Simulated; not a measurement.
## From HSE06 to G0W0: Te2Mo (layers cut from the bulk crystal)

Wanted: the gap of Te2Mo (layers cut from the bulk crystal) with a many-body correction, and the time that it takes.

Method: HSE06, then G0W0 on it, plane waves, PAW, in the unnamed code.

### Step 1. The structure

The cell holds 3 atoms: 2 Te and 1 Mo. Its edges and angles: a = 3.444 Å, b = 3.444 Å, c = 30.500 Å, α = 90.0°, β = 90.0°, γ = 120.0°. It derives from Te2Mo. Vacuum lies along c.

The structure was relaxed with PBEsol-D3(BJ). The runs that relaxed it are not among those shown. Spin-orbit coupling is left out unless a step names it. The default PAW set here is soft_2. Its files were made with PBE. The Coulomb interaction is cut off across the vacuum.

### Step 2. HSE06 levels on the mesh and at listed points

HSE06 mixes in a quarter of exact exchange at short range.

This step: DFT, HSE06, plane waves, PAW.

The input, input.yaml:

```yaml
crystal:
  lattice:
    - [3.4442427173, 0.0, 0.0]
    - [-1.7221213586, 2.98280169, 0.0]
    - [0.0, 0.0, 30.5]
  atoms:
    - { symbol: Te, position: [0.3333333333, 0.6666666667, 0.4404695171] }
    - { symbol: Mo, position: [0.6666666667, 0.3333333333, 0.5] }
    - { symbol: Te, position: [0.3333333333, 0.6666666667, 0.5595304829] }
  periodic: [true, true, false]
kpoints:
  mp_grid: { grid: [6, 6, 1] }
  band_path:
    path:
      - [0.0, 0.0, 0.0]
      - [0.5, 0.0, 0.0]
      - [0.3333333333, 0.3333333333, 0.0]
      - [0.1666666667, 0.1666666667, 0.0]
    npoints: 1
hamiltonian:
  xc: hse06
scf:
  occupations: { method: fixed }
  n_extra_bands: 5
output:
  eigenvalues: true
```

Run with:

```bash
> dft run input.yaml --threads 32 --pin off --max-ram 129024MiB --backend cuda --events-out ev --progress --plain --runs-dir out --devices 1 --max-vram 157GiB  # rebuilt from the run's record
```

Numbers of over 12 decimals in the logs are rounded to 6 here.

Output:

```text
scf.n_extra_bands = 5 over 23 filled bands (N_el = 46.0): the run solves 28 bands
GPUs: using 1 of 1 available (devices: 1).
Engine: dft, aarch64-unknown-linux-gnu
Pseudopotentials: kind: paw
Pseudopotential: Te, paw, valence charge 16, recommended cutoff 420 eV (normal), Te.paw
Pseudopotential: Mo, paw, valence charge 14, recommended cutoff 420 eV (normal), Mo.paw
Functional definition: HSE06
  parameter a = 0.25
  parameter omega = 0.11/bohr
  exchange = pbe_x - a*pbe_x_sr(omega) + a*exact_x_sr(omega)
  correlation = pbe_c
davidson cushion auto → on  (no smearing: the cushion is to keep the highest requested band from converging to the state above it; pin scf.eigensolver.cushion to override)
device memory: the entry about to start is reckoned to put 6.2 GiB on a device that reports 182.5 GiB free (of which the cap on the GPU budget leaves the run 157.0 GiB)
GPU FFT provider: cuFFT
GPU libraries: cuBLAS 13.8.1, cuFFT 12.4.0, cuSOLVER 12.3.2
GPU matrix products: emulated (plane waves: as basis.precision tells), large ones in fixed point in workspaces of 1.00 GiB
Crystal: 3 atoms, lattice volume = 313.342 Å³
Basis set: ecut = 420 eV, 6089 PW (Γ)
Bands: 28, of which v1, the nominal top of the filled ones, is band 23 counted from 1 (22 counted from 0)
Symmetry: 12 space group operations
Space group: P-6m2 (ITA 187), of the structure as read, at distance tolerance 6.8e-5 Å
k-points: 7 of 36 (time reversal used)
Non-local potential: Te, projectors of the file, l = 0: 2, l = 1: 2, l = 2: 2, l = 3: 2
Non-local potential: Mo, projectors of the file, l = 0: 3, l = 1: 2, l = 2: 2, l = 3: 1
PAW form: soft (Blöchl's): semilocal exchange-correlation on the pseudo side does not see the compensation charge
PAW frozen core: Te, regenerated for the run's functional, and the local potential with it (the file was generated under x = pbe(κ = 0.804, μ = 0.219515), c = pbe(β = 0.066725))
PAW frozen core: Mo, regenerated for the run's functional, and the local potential with it (the file was generated under x = pbe(κ = 0.804, μ = 0.219515), c = pbe(β = 0.066725))
PAW one-centre angular grid: Te, 590 points (default); XC on 64 Gauss nodes
PAW one-centre angular grid: Mo, 590 points (default); XC on 64 Gauss nodes
Initial density: superposition of atomic densities (neutral atoms: chi_scale 0, normalization atom), corrected by the library's trained network
Initial wavefunctions: pseudopotential atomic-orbital guess
GPU buffer pool allocated for 124416 grid points (all kernels)
GPU transforms: local potential and band sums: pruned to the plane-wave sphere, on 24×24×216
Functional: x = pbe(κ = 0.804, μ = 0.219515), c = pbe(β = 0.066725), warm-up for x = pbe(κ = 0.804, μ = 0.219515) + 0.25 (exact − pbe) at short range (hse, ω = 0.207870 Å⁻¹), c = pbe(β = 0.066725); HSE06 as pw.x's `hse` composes it (authors' and Libxc's form: `xc: wpbeh`)
SCF iter   1: F=—  HF=-18916.632007 eV  |F-HF|=—  |Δ(HF+E_count)|=         —  Δρ=2.57e-3  dr2=9.33e-3  ethr=1.77e-3  ⟨swp⟩=11.7  Hψ=875  notcnv=0
preconditioner: auto → none  [insulator: Δε(μ)=1.291 eV  Ē_g=7.479 eV  n_scr=18 (ndim 8)  ℏωp=8.9 eV  f_vac=0.746]
SCF iter   2: F=—  HF=-18916.639443 eV  |F-HF|=—  |Δ(HF+E_count)|=   7.44e-3  Δρ=1.25e-3  dr2=4.49e-3  ethr=2.03e-5  ⟨swp⟩=6.0  Hψ=673  notcnv=0  defer=5
SCF iter   3: F=—  HF=-18916.646002 eV  |F-HF|=—  |Δ(HF+E_count)|=   6.56e-3  Δρ=1.94e-3  dr2=4.69e-2  ethr=9.77e-6  ⟨swp⟩=4.9  Hψ=579  notcnv=0  defer=1  recentre
iter 4 solved again at ethr=5.17e-7 eV; its pass at ethr=9.77e-6 eV (dr2=2.38e-4 eV) is discarded
SCF iter   4: F=—  HF=-18916.641212 eV  |F-HF|=—  |Δ(HF+E_count)|=   4.79e-3  Δρ=3.73e-4  dr2=2.44e-4  ethr=5.17e-7  ⟨swp⟩=3.6  Hψ=1000  notcnv=0  defer=2
SCF iter   5: F=-18916.641529 eV  HF=-18916.641517 eV  |F-HF|=1.26e-5  |Δ(HF+E_count)|=   3.05e-4  Δρ=7.39e-5  dr2=6.47e-6  ethr=5.17e-7  ⟨swp⟩=5.1  Hψ=520  notcnv=0  defer=4
SCF 1 stopped early in 5 iterations: F = -18916.641529 eV  dr2 = 6.47e-6
  greatest PAW one-centre occupation: 0.998 electrons in one spin orbital (limit 2), on the Mo atom at site 1 (counted from 0), in its partial waves of l = 0
device memory: the entry about to start is reckoned to put 6.7 GiB (of the 6.8 GiB reckoned in all, the device holds 0.1 GiB already) on a device that reports 182.4 GiB free (of which the cap on the GPU budget leaves the run 156.9 GiB)
GPU FFT provider: cuFFT
GPU libraries: cuBLAS 13.8.1, cuFFT 12.4.0, cuSOLVER 12.3.2
GPU matrix products: emulated (plane waves: as basis.precision tells), large ones in fixed point in workspaces of 1.00 GiB
Initial density: handed on by an earlier stage of this run
Initial wavefunctions: those handed on with the density
GPU buffer pool allocated for 124416 grid points (all kernels)
GPU transforms: local potential and band sums: pruned to the plane-wave sphere, on 24×24×216
Functional: x = pbe(κ = 0.804, μ = 0.219515) + 0.25 (exact − pbe) at short range (hse, ω = 0.207870 Å⁻¹), c = pbe(β = 0.066725); HSE06 as pw.x's `hse` composes it (authors' and Libxc's form: `xc: wpbeh`)
Exchange kernel: α = 0.2500, screened, ω = 0.2079 Å⁻¹, Wigner–Seitz truncation, v(0) = 1045.8726 eV·Å³, q-mesh 6×6×1, nearest image of the exchange supercell L = 20.67 Å, pair-density grid 18×18×135, without the augmentation charges, whose exchange is taken in its separable form by FFT convolution over the k-point mesh (sized by the pseudopotential files, 20×20×216 at the most), smooth part of the exact exchange by density-matrix convolution in up to 6.47 GiB of GPU memory as planned if the GPU has room (build and FFT work areas not counted)
Frozen-core exchange: fock
SCF iter   1: F=—  HF=-18927.561206 eV  |F-HF|=—  |Δ(HF+E_count)|=         —  Δρ=4.97e-3  dr2=1.75e-1  ethr=1.41e-7  ⟨swp⟩=12.6  Hψ=1192  notcnv=0
preconditioner: auto → none  [insulator: Δε(μ)=1.668 eV  Ē_g=8.626 eV  n_scr=18 (ndim 8)  ℏωp=8.9 eV  f_vac=0.744]
SCF iter   2: F=—  HF=-18927.659722 eV  |F-HF|=—  |Δ(HF+E_count)|=   9.85e-2  Δρ=8.84e-3  dr2=9.96e-1  ethr=1.41e-7  ⟨swp⟩=8.3  Hψ=1153  notcnv=0  recentre
SCF iter   3: F=—  HF=-18927.536441 eV  |F-HF|=—  |Δ(HF+E_count)|=   1.23e-1  Δρ=1.81e-3  dr2=1.68e-2  ethr=1.41e-7  ⟨swp⟩=8.0  Hψ=1124  notcnv=0  defer=1
SCF iter   4: F=—  HF=-18927.540367 eV  |F-HF|=—  |Δ(HF+E_count)|=   3.93e-3  Δρ=8.50e-4  dr2=3.09e-3  ethr=1.41e-7  ⟨swp⟩=5.6  Hψ=866  notcnv=0  defer=1
SCF iter   5: F=—  HF=-18927.539793 eV  |F-HF|=—  |Δ(HF+E_count)|=   5.73e-4  Δρ=2.75e-4  dr2=2.62e-4  ethr=1.41e-7  ⟨swp⟩=4.7  Hψ=644  notcnv=0
SCF iter   6: F=—  HF=-18927.540362 eV  |F-HF|=—  |Δ(HF+E_count)|=   5.68e-4  Δρ=2.83e-4  dr2=7.93e-4  ethr=1.41e-7  ⟨swp⟩=4.1  Hψ=617  notcnv=0
SCF iter   7: F=-18927.540256 eV  HF=-18927.540256 eV  |F-HF|=2.73e-7  |Δ(HF+E_count)|=   1.05e-4  Δρ=1.61e-5  dr2=1.05e-6  ethr=1.41e-7  ⟨swp⟩=4.0  Hψ=583  notcnv=0
SCF 2 stopped early in 7 iterations: F = -18927.540256 eV  dr2 = 1.05e-6
hybrid outer 1: dexx = +8.275e-3 eV, tail = 1.09e-4 eV
GPU FFT provider: cuFFT
GPU libraries: cuBLAS 13.8.1, cuFFT 12.4.0, cuSOLVER 12.3.2
GPU matrix products: emulated (plane waves: as basis.precision tells), large ones in fixed point in workspaces of 1.00 GiB
GPU buffer pool allocated for 124416 grid points (all kernels)
GPU transforms: local potential and band sums: pruned to the plane-wave sphere, on 24×24×216
Exchange kernel: α = 0.2500, screened, ω = 0.2079 Å⁻¹, Wigner–Seitz truncation, v(0) = 1045.8726 eV·Å³, q-mesh 6×6×1, nearest image of the exchange supercell L = 20.67 Å, pair-density grid 18×18×135, without the augmentation charges, whose exchange is taken in its separable form by FFT convolution over the k-point mesh (sized by the pseudopotential files, 20×20×216 at the most), smooth part of the exact exchange by density-matrix convolution in up to 6.47 GiB of GPU memory as planned if the GPU has room (build and FFT work areas not counted)
Frozen-core exchange: fock
SCF iter   1: F=—  HF=-18927.540370 eV  |F-HF|=—  |Δ(HF+E_count)|=         —  Δρ=2.14e-5  dr2=1.94e-6  ethr=1.18e-6  ⟨swp⟩=2.3  Hψ=436  notcnv=0
preconditioner: auto → none  [insulator: Δε(μ)=1.729 eV  Ē_g=8.578 eV  n_scr=18 (ndim 8)  ℏωp=8.9 eV  f_vac=0.745]
SCF iter   2: F=—  HF=-18927.540370 eV  |F-HF|=—  |Δ(HF+E_count)|=   2.55e-7  Δρ=1.07e-5  dr2=3.33e-7  ethr=3.98e-9  ⟨swp⟩=4.4  Hψ=692  notcnv=0  defer=1
iter 3 solved again at ethr=1.30e-11 eV; its pass at ethr=4.90e-10 eV (dr2=5.98e-9 eV) is discarded
SCF iter   3: F=-18927.540370 eV  HF=-18927.540370 eV  |F-HF|=3.61e-9  |Δ(HF+E_count)|=   6.01e-8  Δρ=1.72e-6  dr2=9.53e-8  ethr=1.30e-11  ⟨swp⟩=3.9  Hψ=1032  notcnv=0  defer=1
SCF 3 converged in 3 iterations: F = -18927.540370 eV  dr2 = 9.53e-8
hybrid outer 2: dexx = +5.624e-7 eV, tail = 2.05e-7 eV, Δε = 1.17e-3 eV (about 1.19e-4 eV left of the loop's levels)
device memory: the entry about to start is reckoned to put 1.1 GiB on a device that reports 182.4 GiB free (of which the cap on the GPU budget leaves the run 157.0 GiB)
NSCF: frozen V_eff on 4 k-points
hybrid SCF converged: 2 outer / 10 inner (+5 warm-up), last move |dexx| = 5.62e-7 eV, tail = 2.05e-7 eV
Stability not checked: this state was not tested for a lower state beside it, because the functional holds exact exchange (a hybrid, or Hartree-Fock), whose exchange loop this test does not read (fock_operator; see scf.lower_state_search)
Free energy (F): -18927.540371 eV
Frozen-core exchange: fock
Harris-Foulkes:  -18927.540371 eV  (|F-HF|=3.61e-9)
Internal energy: -18927.540371 eV  (E = F + TS)
E sigma→0 (E₀):  -18927.540371 eV
Fermi energy:    -5.139193 eV
--- Per-component energies (eV) ---
  E_band       = -1458.883905
  E_kinetic    = 804.685297
  E_local      = -110909.283752  (includes V_loc(G=0)·N_el)
  E_nonlocal   = -480.803463
  E_hartree    = 55282.706606
  E_xc         = -348.622786
  E_vxc        = -351.196885  (∫ρ·V_xc dr)
  E_exx        = -132.588757  (= α·E_x^exact, valence–valence)
  E_paw        = -12489.899160  (= ΣΔE_a)
  E_vpaw       = -822.530221  (= ΣTr[D̂ρ^β])
  E_aug_tail   = -0.000318  (compensation charges beyond the density's cutoff)
  E_ewald      = 49347.066624
  E_core_change = -0.800663  (= ΣΔE_core)
  E_smearing   = -0.000000  (= −TS)
  E_closure    = -0.000000  (closes the sum)
  Σ components = -18927.540371   (vs F -18927.540371, Δ=7.28e-12)
--- Band table (eV; the first three rows and the last of 7) ---
[... rows of the band table ...]
  the weakly bound empty levels are not read free of the cell's end (exact_exchange)
```

Wall time 4.5 s (1 × NVIDIA GB200 with 32 threads of Arm Neoverse V2, shared host); peak memory 1.8 GiB.

This step gave:

- gap: 1.729 eV
- valence top at: K
- conduction bottom at: k = (0.167, 0.167, 0.000)
- least direct gap: 1.800 eV
- cell height: 30.50 Å
- thickness between outer atoms: 3.631 Å
- ionisation potential (top face): 5.139 eV
- electron affinity (top face): 3.410 eV
- exact-exchange fraction: 0.25

Over mesh and listed points the gap is 1.729 eV, from k = (0.333, 0.333, 0.000) to k = (0.167, 0.167, 0.000). The least direct gap found is 1.800 eV, at k = (0.333, 0.333, 0.000).

[end of part 1 of 2]

[Paths, hosts, dates, memory and timing lines, banners, echoed tables and standing remarks are left out of the program output.]

[Logs are printed without paths, hosts, clocks, repeated set-up lines and the standing remarks that a program may print on its own settings, such as how far it seeks lower states.]

[Runs of the session that timed out or met a known fault of the program may be left out.]

[Cells called generated may have been cut or substituted from an entry of the Crystallography Open Database or the Materials Project.]

[Hosts, paths, dates, database ids (printed as entryN), source tags and the programs' standing remarks are cut or masked in the printed files.]
